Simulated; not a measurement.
**BP (F-43m): P_B, q = 0**

How does the lattice of BP (F-43m) respond to P_B at charge 0, and which states lie at the filling edge? The model is a cell of 64 host atoms with 1 B taken out and 1 P put in.

Program: the unnamed code. Level of theory: plane-wave PAW DFT, HSE06; relaxation and single points of a defect supercell. Results are calculated unless marked as measured.

In doubt: the hybrid run may have settled on a false gap or state, so the values of those runs are not to be relied on; a hybrid run on one k-point, which bears on gaps, levels and energies.

## (1) Set-up

The cell holds 64 atoms: 31 B and 33 P. Its edges and angles: a = 8.981 Å, b = 8.981 Å, c = 8.981 Å, α = 90.0°, β = 90.0°, γ = 90.0°. It derives from BP (space group F-43m). Nearest the centre at fractional (0.500, 0.500, 0.500): P57 at 0.00 Å, P53 at 1.94 Å, P31 at 1.94 Å, P8 at 1.94 Å, P46 at 1.94 Å, B28 at 3.18 Å, B34 at 3.18 Å, B27 at 3.18 Å.

The host's dielectric constants go in as inputs: 9.30 for the electrons alone, 9.45 with the ions, computed on the host (DFPT, PBEsol, on the LDA cell), and a cell off the functional's own equilibrium shifts the ionic part.

The cell's shortest repeat is 9.0 Å.

## (2) Relaxation, HSE06

Random displacements of about 0.05 Å break the site symmetry at the start, so that the relaxation can reach a distorted minimum if there is one. Forces are taken at the zone centre alone.

Input file q0.relax_smeared/input.yaml:

```yaml
crystal:
  lattice:
    - [8.98063008, 0.0, 0.0]
    - [0.0, 0.0, -8.98063008]
    - [0.0, 8.98063008, 0.0]
  atoms:
    - { symbol: B, position: [0.0, 0.0, 0.0] }
    - { symbol: B, position: [0.0, 0.25, 0.25] }
    - { symbol: B, position: [0.25, 0.0, 0.25] }
    - { symbol: B, position: [0.25, 0.25, 0.0] }
    - { symbol: P, position: [0.125, 0.125, 0.375] }
    - { symbol: P, position: [0.125, 0.375, 0.125] }
    - { symbol: P, position: [0.375, 0.125, 0.125] }
    - { symbol: P, position: [0.375, 0.375, 0.375] }
    - { symbol: B, position: [0.0, 0.0, 0.5] }
    - { symbol: B, position: [0.0, 0.25, 0.75] }
    - { symbol: B, position: [0.25, 0.0, 0.75] }
    - { symbol: B, position: [0.25, 0.25, 0.5] }
    - { symbol: P, position: [0.125, 0.125, 0.875] }
    - { symbol: P, position: [0.125, 0.375, 0.625] }
    - { symbol: P, position: [0.375, 0.125, 0.625] }
    - { symbol: P, position: [0.375, 0.375, 0.875] }
    - { symbol: B, position: [0.0, 0.5, 0.0] }
    - { symbol: B, position: [0.0, 0.75, 0.25] }
    - { symbol: B, position: [0.25, 0.5, 0.25] }
    - { symbol: B, position: [0.25, 0.75, 0.0] }
    - { symbol: P, position: [0.125, 0.625, 0.375] }
    - { symbol: P, position: [0.125, 0.875, 0.125] }
    - { symbol: P, position: [0.375, 0.625, 0.125] }
    - { symbol: P, position: [0.375, 0.875, 0.375] }
    - { symbol: B, position: [0.0, 0.5, 0.5] }
    - { symbol: B, position: [0.0, 0.75, 0.75] }
    - { symbol: B, position: [0.25, 0.5, 0.75] }
    - { symbol: B, position: [0.25, 0.75, 0.5] }
    - { symbol: P, position: [0.125, 0.625, 0.875] }
    - { symbol: P, position: [0.125, 0.875, 0.625] }
    - { symbol: P, position: [0.375, 0.625, 0.625] }
    - { symbol: P, position: [0.375, 0.875, 0.875] }
    - { symbol: B, position: [0.5, 0.0, 0.0] }
    - { symbol: B, position: [0.5, 0.25, 0.25] }
    - { symbol: B, position: [0.75, 0.0, 0.25] }
    - { symbol: B, position: [0.75, 0.25, 0.0] }
    - { symbol: P, position: [0.625, 0.125, 0.375] }
    - { symbol: P, position: [0.625, 0.375, 0.125] }
    - { symbol: P, position: [0.875, 0.125, 0.125] }
    - { symbol: P, position: [0.875, 0.375, 0.375] }
    - { symbol: B, position: [0.5, 0.0, 0.5] }
    - { symbol: B, position: [0.5, 0.25, 0.75] }
    - { symbol: B, position: [0.75, 0.0, 0.75] }
    - { symbol: B, position: [0.75, 0.25, 0.5] }
    - { symbol: P, position: [0.625, 0.125, 0.875] }
    - { symbol: P, position: [0.625, 0.375, 0.625] }
    - { symbol: P, position: [0.875, 0.125, 0.625] }
    - { symbol: P, position: [0.875, 0.375, 0.875] }
    - { symbol: B, position: [0.5, 0.5, 0.0] }
    - { symbol: B, position: [0.5, 0.75, 0.25] }
    - { symbol: B, position: [0.75, 0.5, 0.25] }
    - { symbol: B, position: [0.75, 0.75, 0.0] }
    - { symbol: P, position: [0.625, 0.625, 0.375] }
    - { symbol: P, position: [0.625, 0.875, 0.125] }
    - { symbol: P, position: [0.875, 0.625, 0.125] }
    - { symbol: P, position: [0.875, 0.875, 0.375] }
    - { symbol: P, position: [0.5, 0.5, 0.5] }
    - { symbol: B, position: [0.5, 0.75, 0.75] }
    - { symbol: B, position: [0.75, 0.5, 0.75] }
    - { symbol: B, position: [0.75, 0.75, 0.5] }
    - { symbol: P, position: [0.625, 0.625, 0.875] }
    - { symbol: P, position: [0.625, 0.875, 0.625] }
    - { symbol: P, position: [0.875, 0.625, 0.625] }
    - { symbol: P, position: [0.875, 0.875, 0.875] }
  host:
    repeats: [2, 2, 2]
    atoms:
      - { symbol: B, position: [0.0, 0.0, 0.0] }
      - { symbol: B, position: [0.0, 0.5, 0.5] }
      # ... 6 more atoms of the perfect host
basis:
  ecutwfc: 420
  xc_grid: 2
hamiltonian:
  xc: hse06
kpoints:
  mp_grid: { grid: [1, 1, 1] }
scf:
  occupations: { method: fermi_dirac, width: 0.01 }
  max_iter: 60
output:
  forces: true
  charged_corrections:
    epsilon: 9.3
    static_epsilon: 9.45
    defect_position: [0.5, 0.5, 0.5]
relax:
  f_tol: 0.01
  max_steps: 80
  random_displacement: { amplitude: 0.05, seed: 1360 }
checkpoint:
  write: "../q0.relax_smeared.run"
  compress: false
  write_wavefunctions: true
  write_every: 100000
```

Launch:

```bash
$ dft run input.yaml --threads 4 --pin off --max-ram 11304MiB --backend cpu --events-out ev --progress --plain --runs-dir out
```

Numbers of over 12 decimals in the logs are rounded to 6 here.

The log of the run:

```text
[... repeated set-up lines and file paths are left out, and long positions are rounded to six places ...]
exact exchange: scf.exx.singularity resolves to wigner_seitz, which cuts the screened interaction at the faces of the exchange supercell's Wigner-Seitz cell, so that each pair interacts once, at the shortest of its separations (the periodic images that this [...]
Engine: dft, aarch64-unknown-linux-gnu
Pseudopotentials: kind: paw
Pseudopotential: B, paw, valence charge 3, recommended cutoff 420 eV (normal), B.paw
Pseudopotential: P, paw, valence charge 5, recommended cutoff 420 eV (normal), P.paw
Functional definition: HSE06
  parameter a = 0.25
  parameter omega = 0.11/bohr
  exchange = pbe_x - a*pbe_x_sr(omega) + a*exact_x_sr(omega)
  correlation = pbe_c
Crystal: 64 atoms, lattice volume = 724.303 Å³
Basis set: ecut = 420 eV, 14147 PW (Γ), exchange–correlation on 128×128×128 points (8 copies of the dense FFT grid, shifted against one another)
Bands: 193, of which v1, the nominal top of the filled ones, is band 129 counted from 1 (128 counted from 0)
Symmetry: 1 space group operations
k-points: 1
Non-local potential: B, projectors of the file, l = 0: 2, l = 1: 2, l = 2: 1
Non-local potential: P, projectors of the file, l = 0: 2, l = 1: 2, l = 2: 2
PAW form: soft (Blöchl's): semilocal exchange-correlation on the pseudo side does not see the compensation charge
PAW frozen core: B, regenerated for the run's functional, and the local potential with it (the file was generated under x = pbe(κ = 0.804, μ = 0.219515), c = pbe(β = 0.066725))
PAW frozen core: P, regenerated for the run's functional, and the local potential with it (the file was generated under x = pbe(κ = 0.804, μ = 0.219515), c = pbe(β = 0.066725))
PAW one-centre angular grid: B, 110 points (default); XC on 64 Gauss nodes
PAW one-centre angular grid: P, 110 points (default); XC on 64 Gauss nodes
Initial density: superposition of atomic densities (neutral atoms: chi_scale 0, normalization atom), corrected by the library's trained network
Initial wavefunctions: pseudopotential atomic-orbital guess
Functional: x = pbe(κ = 0.804, μ = 0.219515), c = pbe(β = 0.066725), warm-up for x = pbe(κ = 0.804, μ = 0.219515) + 0.25 (exact − pbe) at short range (hse, ω = 0.207870 Å⁻¹), c = pbe(β = 0.066725); [...]
SCF iter   1: F=—  HF=-29782.907685 eV  |F-HF|=—  |Δ(HF+E_count)|=         —  Δρ=4.27e-3  dr2=3.35e-1  ethr=1.77e-3  ⟨swp⟩=12.0  Hψ=1115  notcnv=0
preconditioner: auto → Kerker (q_TF=auto, 2.297 Å⁻¹)  [metal: Δε(μ)=0.015 eV  Ē_g=10.871 eV  σ=0.010 eV  W_gap=0.35  n_scr=146 (ndim 8)  ℏωp=22.2 eV  f_vac=0.000  D(μ)=89.50/eV (n_scr^D=1308)]
SCF iter   2: F=—  HF=-29782.876968 eV  |F-HF|=—  |Δ(HF+E_count)|=   3.07e-2  Δρ=2.34e-3  dr2=1.21e-1  ethr=1.30e-4  ⟨swp⟩=5.0  Hψ=417  notcnv=0
SCF iter   3: F=—  HF=-29782.864952 eV  |F-HF|=—  |Δ(HF+E_count)|=   1.20e-2  Δρ=1.32e-3  dr2=4.13e-2  ethr=4.71e-5  ⟨swp⟩=6.0  Hψ=468  notcnv=0
SCF iter   4: F=—  HF=-29782.861754 eV  |F-HF|=—  |Δ(HF+E_count)|=   3.20e-3  Δρ=5.11e-4  dr2=6.37e-3  ethr=1.60e-5  ⟨swp⟩=5.0  Hψ=414  notcnv=0
SCF iter   5: F=—  HF=-29782.861399 eV  |F-HF|=—  |Δ(HF+E_count)|=   3.56e-4  Δρ=2.11e-4  dr2=1.10e-3  ethr=2.47e-6  ⟨swp⟩=6.0  Hψ=460  notcnv=0
SCF iter   6: F=—  HF=-29782.861335 eV  |F-HF|=—  |Δ(HF+E_count)|=   6.34e-5  Δρ=8.49e-5  dr2=1.12e-4  ethr=4.26e-7  ⟨swp⟩=3.0  Hψ=336  notcnv=0
SCF iter   7: F=—  HF=-29782.862007 eV  |F-HF|=—  |Δ(HF+E_count)|=   6.72e-4  Δρ=2.83e-5  dr2=1.12e-5  ethr=4.34e-8  ⟨swp⟩=4.0  Hψ=363  notcnv=0
SCF iter   8: F=—  HF=-29782.862008 eV  |F-HF|=—  |Δ(HF+E_count)|=   8.86e-7  Δρ=1.24e-5  dr2=2.39e-6  ethr=4.34e-9  ⟨swp⟩=3.0  Hψ=348  notcnv=0
SCF iter   9: F=—  HF=-29782.862008 eV  |F-HF|=—  |Δ(HF+E_count)|=   2.43e-7  Δρ=7.91e-6  dr2=7.61e-7  ethr=9.28e-10  ⟨swp⟩=3.0  Hψ=331  notcnv=0
iter 10 solved again at ethr=1.35e-11 eV; its pass at ethr=2.95e-10 eV (dr2=3.49e-8 eV) is discarded
SCF iter  10: F=—  HF=-29782.862008 eV  |F-HF|=—  |Δ(HF+E_count)|=  8.62e-10  Δρ=1.61e-6  dr2=2.96e-8  ethr=1.35e-11  ⟨swp⟩=4.0  Hψ=708  notcnv=0
eigensolver tolerance schedule: the retry pair's looser diagonalisation over-reported the residual by 0.18 of it (diagonalisation noise at 0.19 of the residual, at the tolerance the schedule requests for it); [...]
SCF iter  11: F=—  HF=-29782.862008 eV  |F-HF|=—  |Δ(HF+E_count)|=   1.02e-8  Δρ=5.15e-7  dr2=3.41e-9  ethr=1.15e-11  ⟨swp⟩=3.0  Hψ=361  notcnv=0
SCF iter  12: F=-29782.862008 eV  HF=-29782.862008 eV  |F-HF|=6.91e-11  |Δ(HF+E_count)|=  7.79e-10  Δρ=1.61e-7  dr2=3.26e-10  ethr=1.32e-12  ⟨swp⟩=3.0  Hψ=354  notcnv=0
SCF 1 converged in 12 iterations: F = -29782.862008 eV  dr2 = 3.26e-10
  greatest PAW one-centre occupation: 0.795 electrons in one spin orbital (limit 2), on the P atom at site 56 (counted from 0), in its partial waves of l = 0
the semilocal start has a gap of 0.002 eV: under exact exchange another state, often on complex orbitals, can lie lower than the one that it leads to. A single point with scf.lower_state_search: full and scf.eigensolver.gamma_real: false can look for it
Initial density: handed on by an earlier stage of this run
Initial wavefunctions: those handed on with the density
Functional: x = pbe(κ = 0.804, μ = 0.219515) + 0.25 (exact − pbe) at short range (hse, ω = 0.207870 Å⁻¹), c = pbe(β = 0.066725); HSE06 as pw.x's `hse` composes it (authors' and Libxc's form: `xc: wpbeh`)
Exchange kernel: α = 0.2500, screened, ω = 0.2079 Å⁻¹, Wigner–Seitz truncation, v(0) = 848.7100 eV·Å³, q-mesh 1×1×1, nearest image of the exchange supercell L = 8.98 Å, pair-density grid 40×40×40, without the augmentation charges, whose exchange is taken in [...]
Frozen-core exchange: fock
iter 1 solved again at ethr=4.59e-5 eV; its pass at ethr=1.00e-1 eV (dr2=1.18e-1 eV) is discarded
SCF iter   1: F=—  HF=-29805.454266 eV  |F-HF|=—  |Δ(HF+E_count)|=         —  Δρ=4.63e-3  dr2=3.86e-1  ethr=4.59e-5  ⟨swp⟩=6.0  Hψ=1041  notcnv=0
SCF iter   2: F=—  HF=-29805.439271 eV  |F-HF|=—  |Δ(HF+E_count)|=   1.50e-2  Δρ=3.58e-3  dr2=6.81e-1  ethr=4.53e-5  ⟨swp⟩=4.0  Hψ=533  notcnv=0
SCF iter   3: F=—  HF=-29805.442362 eV  |F-HF|=—  |Δ(HF+E_count)|=   3.09e-3  Δρ=3.49e-3  dr2=1.10e0  ethr=4.53e-5  ⟨swp⟩=4.0  Hψ=551  notcnv=0
SCF iter   4: F=—  HF=-29805.416175 eV  |F-HF|=—  |Δ(HF+E_count)|=   2.62e-2  Δρ=1.70e-3  dr2=2.91e-1  ethr=4.53e-5  ⟨swp⟩=4.0  Hψ=465  notcnv=0
SCF iter   5: F=—  HF=-29805.408815 eV  |F-HF|=—  |Δ(HF+E_count)|=   7.36e-3  Δρ=6.03e-4  dr2=2.58e-1  ethr=1.85e-5  ⟨swp⟩=4.0  Hψ=439  notcnv=0
SCF iter   6: F=—  HF=-29805.408183 eV  |F-HF|=—  |Δ(HF+E_count)|=   6.32e-4  Δρ=2.06e-4  dr2=2.83e-1  ethr=1.46e-6  ⟨swp⟩=3.0  Hψ=347  notcnv=0
[...]
relax step   5: F+E_penalty+E_count = -29809.94763126 eV  Δ(F+E_penalty+E_count) = -2.178e-2 eV  max|allowed force component| = 2.717e-2 eV/Å  Δτ_max = 0.0398 Å  (13 SCF iters, dr2 threshold 8.70e-6 eV, accepted)
relax step   6: F+E_penalty+E_count = -29809.94763163 eV  Δ(F+E_penalty+E_count) = -3.768e-7 eV  max|allowed force component| = 2.731e-2 eV/Å  Δτ_max = 0.0000 Å  (5 SCF iters, accepted)
iter 1 solved again at ethr=3.29e-7 eV; its pass at ethr=1.00e-1 eV (dr2=8.50e-4 eV) is discarded
SCF iter   1: F=—  HF=-29809.947122 eV  |F-HF|=—  |Δ(HF+E_count)|=         —  Δρ=1.74e-4  dr2=1.72e-4  ethr=3.29e-7  ⟨swp⟩=7.0  Hψ=1025  notcnv=0
SCF iter   2: F=—  HF=-29809.947081 eV  |F-HF|=—  |Δ(HF+E_count)|=   4.09e-5  Δρ=7.74e-5  dr2=5.70e-5  ethr=6.05e-8  ⟨swp⟩=3.0  Hψ=363  notcnv=0
SCF iter   3: F=—  HF=-29809.947084 eV  |F-HF|=—  |Δ(HF+E_count)|=   3.69e-6  Δρ=4.49e-5  dr2=7.70e-5  ethr=1.60e-8  ⟨swp⟩=4.0  Hψ=374  notcnv=0
iter 4 solved again at ethr=9.04e-10 eV; its pass at ethr=1.60e-8 eV (dr2=2.33e-6 eV) is discarded
SCF iter   4: F=—  HF=-29809.947073 eV  |F-HF|=—  |Δ(HF+E_count)|=   1.12e-5  Δρ=1.75e-5  dr2=1.32e-4  ethr=9.04e-10  ⟨swp⟩=3.0  Hψ=687  notcnv=0
SCF iter   5: F=—  HF=-29809.948094 eV  |F-HF|=—  |Δ(HF+E_count)|=   1.02e-3  Δρ=9.11e-5  dr2=1.47e-4  ethr=9.04e-10  ⟨swp⟩=5.0  Hψ=641  notcnv=0
SCF iter   6: F=—  HF=-29809.948056 eV  |F-HF|=—  |Δ(HF+E_count)|=   3.76e-5  Δρ=3.30e-5  dr2=2.47e-5  ethr=9.04e-10  ⟨swp⟩=5.0  Hψ=551  notcnv=0
SCF iter   7: F=—  HF=-29809.948053 eV  |F-HF|=—  |Δ(HF+E_count)|=   3.80e-6  Δρ=1.92e-5  dr2=1.06e-5  ethr=9.04e-10  ⟨swp⟩=4.0  Hψ=478  notcnv=0
SCF iter   8: F=—  HF=-29809.948051 eV  |F-HF|=—  |Δ(HF+E_count)|=   1.38e-6  Δρ=1.03e-5  dr2=6.54e-6  ethr=9.04e-10  ⟨swp⟩=4.0  Hψ=369  notcnv=0
SCF iter   9: F=—  HF=-29809.948077 eV  |F-HF|=—  |Δ(HF+E_count)|=   2.56e-5  Δρ=2.11e-5  dr2=5.13e-6  ethr=4.32e-10  ⟨swp⟩=4.0  Hψ=543  notcnv=0
SCF iter  10: F=—  HF=-29809.948076 eV  |F-HF|=—  |Δ(HF+E_count)|=   1.22e-6  Δρ=7.51e-6  dr2=9.80e-7  ethr=4.32e-10  ⟨swp⟩=3.0  Hψ=374  notcnv=0
Mixer restart at iter 10: flushing history
SCF iter  11: F=—  HF=-29809.948077 eV  |F-HF|=—  |Δ(HF+E_count)|=   1.52e-6  Δρ=6.47e-6  dr2=4.23e-7  ethr=2.12e-10  ⟨swp⟩=4.0  Hψ=422  notcnv=0
SCF iter  12: F=—  HF=-29809.948077 eV  |F-HF|=—  |Δ(HF+E_count)|=   8.26e-8  Δρ=4.21e-6  dr2=2.23e-7  ethr=1.47e-10  ⟨swp⟩=4.0  Hψ=377  notcnv=0
SCF iter  13: F=-29809.948077 eV  HF=-29809.948077 eV  |F-HF|=4.93e-8  |Δ(HF+E_count)|=   3.78e-8  Δρ=2.83e-6  dr2=7.49e-8  ethr=8.41e-11  ⟨swp⟩=4.0  Hψ=366  notcnv=0
SCF 17 converged in 13 iterations: F = -29809.948077 eV  dr2 = 7.49e-8
  Residual-converged pass: ⟨swp⟩=3.0  Hψ=322  notcnv=0  max |occ|·‖R‖ = 6.5e-6 eV (tolerance 6.7e-6 eV)  dr2=7.57e-8  dr2_onsite=1.08e-9  max |Δocc| = 0.0e0
hybrid outer 1: dexx = +1.170e-3 eV, tail = 2.49e-7 eV
SCF iter   1: F=—  HF=-29809.948068 eV  |F-HF|=—  |Δ(HF+E_count)|=         —  Δρ=3.08e-6  dr2=1.13e-7  ethr=4.83e-10  ⟨swp⟩=11.0  Hψ=613  notcnv=0
SCF iter   2: F=—  HF=-29809.948068 eV  |F-HF|=—  |Δ(HF+E_count)|=   8.33e-9  Δρ=1.90e-6  dr2=1.73e-7  ethr=4.36e-11  ⟨swp⟩=4.0  Hψ=378  notcnv=0
SCF iter   3: F=-29809.948068 eV  HF=-29809.948068 eV  |F-HF|=3.12e-9  |Δ(HF+E_count)|=   2.83e-8  Δρ=9.28e-7  dr2=5.80e-9  ethr=4.36e-11  ⟨swp⟩=4.0  Hψ=369  notcnv=0
SCF 18 converged in 3 iterations: F = -29809.948068 eV  dr2 = 5.80e-9
  Residual-converged pass: ⟨swp⟩=3.0  Hψ=332  notcnv=0  max |occ|·‖R‖ = 2.5e-6 eV (tolerance 2.6e-6 eV)  dr2=5.94e-9  dr2_onsite=1.15e-10  max |Δocc| = 0.0e0
hybrid outer 2: dexx = +2.959e-9 eV, tail = 1.18e-8 eV, Δε = 2.18e-5 eV (about 1.12e-5 eV left of the loop's levels), ΔF = 5.76e-4 eV/Å (tail 1.98e-4)
the filled states extend beyond the cell (their overlap across the Brillouin zone is 0.177, against 0 in a metal and nearly 1 for localised states). With one k-point a hybrid's gap, moments and forces can then be wrong. [...]
relax step   7: F+E_penalty+E_count = -29809.94806845 eV  Δ(F+E_penalty+E_count) = -4.368e-4 eV  max|allowed force component| = 2.407e-3 eV/Å  Δτ_max = 0.0062 Å  (16 SCF iters, accepted)
hybrid SCF converged: 2 outer / 16 inner (+0 warm-up), last move |dexx| = 2.96e-9 eV, tail = 1.18e-8 eV
Stability not checked: this state was not tested for a lower state beside it, because the functional holds exact exchange (a hybrid, or Hartree-Fock), whose exchange loop this test does not read (fock_operator; see scf.lower_state_search)
Free energy (F): -29809.948068 eV
Harris-Foulkes:  -29809.948068 eV  (|F-HF|=3.12e-9)
Internal energy: -29809.948068 eV  (E = F + TS)
E sigma→0 (E₀):  -29809.948068 eV
Fermi energy:    10.977300 eV
--- Per-component energies (eV) ---
  E_band       = 557.952236
  E_kinetic    = 4001.672159
  E_local      = -2085.933923  (includes V_loc(G=0)·N_el)
  E_nonlocal   = 1445.792316
  E_hartree    = 542.992281
  E_xc         = -2523.273675
  E_vxc        = -2655.538950  (∫ρ·V_xc dr)
  E_exx        = -448.651834  (= α·E_x^exact, valence–valence)
  E_paw        = -21367.326867  (= ΣΔE_a)
  E_vpaw       = -336.720281  (= ΣTr[D̂ρ^β])
  E_aug_tail   = 0.000019  (compensation charges beyond the density's cutoff)
  E_ewald      = -9372.332775
  E_core_change = -2.885770  (= ΣΔE_core)
  E_smearing   = -0.000000  (= −TS)
  E_closure    = 0.000001  (closes the sum)
  Σ components = -29809.948068   (vs F -29809.948068, Δ=-3.64e-12)
--- Forces (eV/Å), atoms counted from 1 ---
  atom   1  B     -0.00000659     0.00031541     0.00018125
  atom   2  B     -0.00016616    -0.00149545    -0.00050145
  [... 5 atoms left out ...]
  atom   8  P     -0.00040726    -0.00109996    -0.00005864
  [... 3 atoms left out ...]
  atom  12  B      0.00029772     0.00140740    -0.00020509
  [... 6 atoms left out ...]
  atom  19  B     -0.00053871     0.00053898     0.00106786
  [... 7 atoms left out ...]
  atom  27  B      0.00043631    -0.00076081     0.00125856
  [... 3 atoms left out ...]
  atom  31  P      0.00077435    -0.00115389    -0.00026735
  [... 10 atoms left out ...]
  atom  42  B     -0.00214485    -0.00127310    -0.00121216
  [... 3 atoms left out ...]
  atom  46  P      0.00184560    -0.00093299    -0.00119224
  [... 6 atoms left out ...]
  atom  53  P     -0.00044829    -0.00005897     0.00040623
  [... 3 atoms left out ...]
  atom  57  P     -0.00014095     0.00059717    -0.00146705
  [... 2 atoms left out ...]
  atom  60  B      0.00093305    -0.00011297    -0.00032077
  [... 4 atoms left out ...]
  max |Σ_I F_I| component: 9.23e-6 eV/Å
--- Band table (eV) ---
  k-point 0: bands = ["-8.1641", "-6.8215", "-6.4442", "-6.4441", [... 167 left out ...] "15.2350", "15.2351", "15.6231", "15.6232"]
  guard bands above this table: 18 of the run's 193 bands. The solve was not asked for them (output.publish_guard_bands: true or output.eigenvalues: true publishes all)
--- Relaxed structure (7 steps of the walk, 7 accepted, 0 SCFs on fresh bases) ---
  F+E_penalty+E_count = -29809.94806845 eV   max|allowed force component| = 2.407e-3 eV/Å
  atoms:
    - { symbol: B, position: [-0.000105, 3.4505503567036386e-5, -0.000319] }
    - { symbol: B, position: [-0.000108, 0.250102, 0.249772] }
    [... 5 atoms left out ...]
    - { symbol: P, position: [0.358787, 0.358912, 0.358565] }
    [... 3 atoms left out ...]
    - { symbol: B, position: [0.247149, 0.247289, 0.500938] }
    [... 6 atoms left out ...]
    - { symbol: B, position: [0.247169, 0.501299, 0.246936] }
    [... 7 atoms left out ...]
    - { symbol: B, position: [0.247145, 0.498775, 0.752430] }
    [... 3 atoms left out ...]
    - { symbol: P, position: [0.358776, 0.641148, 0.640805] }
    [... 10 atoms left out ...]
    - { symbol: B, position: [0.498639, 0.247271, 0.752440] }
    [... 3 atoms left out ...]
    - { symbol: P, position: [0.641013, 0.358892, 0.640812] }
    [... 6 atoms left out ...]
    - { symbol: P, position: [0.641013, 0.641146, 0.358569] }
    [... 3 atoms left out ...]
    - { symbol: P, position: [0.499900, 0.500012, 0.499691] }
    [... 2 atoms left out ...]
    - { symbol: B, position: [0.752633, 0.752780, 0.500941] }
    [... 4 atoms left out ...]
```

Elapsed: 5.6 min, on 4 threads of Arm Neoverse V1, shared host; peak memory 1.4 GiB; 21 min of CPU time.

Relaxation path:

| step | energy less that of the first step (eV) | largest force component (eV/Å) |
| --- | --- | --- |
| 1 | 0.0000 | 3.8559 |
| 2 | -3.4585 | 1.7143 |
| 3 | -3.8614 | 1.4356 |
| 4 | -4.3199 | 0.3659 |
| 5 | -4.3417 | 0.0272 |
| 6 | -4.3417 | 0.0273 |
| 7 | -4.3421 | 0.0024 |

The atoms that moved most (Å, from the sites as typed, ahead of the random displacement, the mean shift of all atoms taken out):

| atom | dx | dy | dz | length |
| --- | --- | --- | --- | --- |
| P46 | 0.145 | 0.145 | 0.145 | 0.251 |
| P31 | -0.145 | 0.145 | -0.145 | 0.251 |
| P8 | -0.145 | -0.145 | 0.145 | 0.251 |
| P53 | 0.145 | -0.145 | -0.145 | 0.251 |
| B42 | -0.011 | 0.025 | 0.025 | 0.037 |
| B34 | 0.011 | -0.025 | 0.025 | 0.037 |
| B27 | -0.025 | 0.025 | 0.011 | 0.037 |
| B44 | 0.025 | -0.011 | 0.025 | 0.037 |

The largest force component ends at 0.0024 eV/Å, within the tolerance of 0.01 eV/Å. The energy fell by 4.34 eV, counted from the randomly displaced start.

Neighbours of P57 at the end:

| atom | distance (Å) |
| --- | --- |
| P8 | 2.195 |
| P46 | 2.195 |
| P53 | 2.195 |
| P31 | 2.195 |
| B59 | 3.210 |
| B44 | 3.210 |
| B12 | 3.210 |
| B19 | 3.210 |
| B51 | 3.210 |
| B42 | 3.210 |
| B34 | 3.210 |
| B27 | 3.210 |
| B28 | 3.210 |
| B58 | 3.210 |
| B60 | 3.210 |
| B50 | 3.210 |

(Continued in part 2 of 2.)

[Logs are printed without paths, hosts, clocks, repeated set-up lines and the standing remarks that a program may print on its own settings, such as how far it seeks lower states.]

[Hosts, paths, dates, database ids (printed as entryN), source tags and the programs' standing remarks are cut or masked in the printed files.]

[A defect's name tells the site on which it was built; relaxed atoms can leave that site.]

[For some hosts the program warned that the k-mesh of the response run may be too coarse for force constants and the static dielectric constant; such warnings are not shown here.]
